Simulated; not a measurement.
## Collinear magnetic orders of Li2EuGeS4: cost of one run

PBEsol with U = 4.8 eV on Eu f; plane-wave spin-polarised DFT, collinear, default PAW files, self-consistent single point. The cell holds 16 atoms.

The cell is doubled to 16 atoms to hold this order.

File input.yaml:

```yaml
crystal:
  lattice:
    - [-3.27235, 3.27235, 3.848]
    - [3.27235, -3.27235, 3.848]
    - [6.5447, 6.5447, -7.696]
  atoms:
    - { symbol: Li, position: [0.75, 0.25, 0.25] }
    - { symbol: Li, position: [0.75, 0.25, 0.75] }
    - { symbol: Li, position: [0.25, 0.75, 0.25] }
[... 7 atom lines left out ...]
    - { symbol: S, position: [0.53278, 0.14002, 0.0] }
    - { symbol: S, position: [0.53278, 0.14002, 0.5] }
    - { symbol: S, position: [0.85998, 0.85998, 0.19638] }
    - { symbol: S, position: [0.85998, 0.85998, 0.69638] }
    - { symbol: S, position: [0.14002, 0.53278, 0.0] }
    - { symbol: S, position: [0.14002, 0.53278, 0.5] }
magnetization:
  spin_polarized: true
kpoints:
  mp_grid: { grid: [8, 8, 4] }
hamiltonian:
  xc: pbesol
  hubbard: { sites: [{ species: Eu, l: f, u_eff: 4.8 }] }
scf:
  occupations: { method: fermi_dirac, width: 0.1 }
  lower_state_search: "off"
checkpoint:
  write: ground.run
  compress: false
  write_wavefunctions: false
  write_every: 100000
```

Started as:

```console
> dft run input.yaml --threads 4 --pin off --max-ram 8192MiB --backend cpu --events-out ev --progress --plain --runs-dir out
```

The cutoff in use is 420 eV. For reference, a run of the same kind (8 atoms, 59 k-points, 42 bands, 3,213 plane waves and two spins; 13 SCF cycles) took 26 s and 1 GiB on the same hardware.

Q: Estimate wall time and peak memory on 4 threads of Arm Neoverse V2, shared host.

A cutoff of 420 eV is a sphere of radius 10.5 Å⁻¹, so a cell of 330 Å³ holds about V·G³/6π² = 6,442 plane waves. Symmetry cuts the 8×8×4 mesh from 256 to 55 points. The run has 55 k-points, 84 bands, 6,437 plane waves and two spins. Taking the work of a cycle as k-points × spins × bands × plane waves, that is 3.7 times the reference, or 97 s at the reference's 13 cycles. The run needed as many. One copy of the wavefunctions takes 0.89 GiB at 16 bytes a coefficient, against 0.24 GiB in the reference; grids, projectors and work arrays come on top. Measured: about 87 s, with a peak of 2.8 GiB. The estimate holds within 25 %.

[Logs and program files are shortened in this print: banners, set-up blocks, solver, clock and traceback lines can be left out without a mark of their own.]

[Logs are printed without paths, hosts, clocks, repeated set-up lines and the standing remarks that a program may print on its own settings, such as how far it seeks lower states.]

[Hosts, paths, dates, database ids (printed as entryN), source tags and the programs' standing remarks are cut or masked in the printed files.]

[Where a cell is said to come from a database of computed structures, the database is the Materials Project.]
